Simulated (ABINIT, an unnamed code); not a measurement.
Two runs on PbS (Galena).

The database entry behind the starting cell differs from later determinations by our own check (about 0.1 % short), so it need not match the best structure at ambient conditions.

```
Pb S
1.0
     0.00000    2.96575    2.96575
     2.96575    0.00000    2.96575
     2.96575    2.96575    0.00000
Pb S
1 1
Direct
  0.00000 0.00000 0.00000
  0.50000 0.50000 0.50000
```

The cell and positions come from the Crystallography Open Database and are kept as given unless a step says otherwise. Spin-orbit coupling is left out unless a run names it.

The first (ABINIT, G0W0 on PBE, norm-conserving files, 6×6×6 mesh, 150 bands, screening to 176.9 eV, Godby-Needs plasmon pole) moved the gap on the mesh from 0.36 eV to 0.65 eV.

Question: What gap does the second give (unnamed code, G0W0 on PBE, norm-conserving files, 6×6×6 mesh, 150 bands, screening to 176.87 eV, Godby-Needs plasmon pole)?

0.67 eV, that is +0.02 eV from the first. The unnamed code solves the quasiparticle equation, where the first program linearises it; linearised, the unnamed code gives 0.670 eV. The starting gaps are 0.362 eV and 0.362 eV, so the corrections differ by +0.022 eV. No run here separates the causes.

In the G0W0 run levels were corrected at 2 k points alone, so a gap called «on the mesh» is the least over those, and an edge elsewhere would be missed.

The 6×6×6 mesh is coarse for this cell (its supercell is 25 Å along the shortest edge). The RPA ε∞ on it, from the PBE start, is 31.06; such meshes misread the long-range screening, most where the gap is narrow.

Wall times in the study that this comes from, which may hold more runs than are used here (PBE, PbS, 2 atoms, k-mesh 6×6×6), on shared hosts:

| program | run | cutoff | bands | empty bands | screening cutoff | frequencies | hardware | wall time |
| --- | --- | --- | --- | --- | --- | --- | --- | --- |
| unnamed code | G0W0 | 870.8 eV | – | 136 | 176.9 eV | plasmon pole | 8 threads of Arm Neoverse V1 | 27 s |

Each time is that of one step. Some steps read the files of earlier runs, which need not all be listed here.

[Paths, hosts, dates, memory and timing lines, banners, echoed tables and standing remarks are left out of the program output.]

[Logs are printed without paths, hosts, clocks, repeated set-up lines and the standing remarks that a program may print on its own settings, such as how far it seeks lower states.]

[Runs of the session that timed out or met a known fault of the program may be left out.]

[Hosts, paths, dates, database ids (printed as entryN), source tags and the programs' standing remarks are cut or masked in the printed files.]

[G0W0 gaps are taken among the corrected bands and points alone; a level outside them can change the order at an edge.]

[Where the unnamed code stands beside ABINIT at settings called matched, ABINIT's density can come from a denser mesh and the files from another edition; pairs whose starting gaps differed by over 0.03 eV were left out, so agreement reads better than it is.]
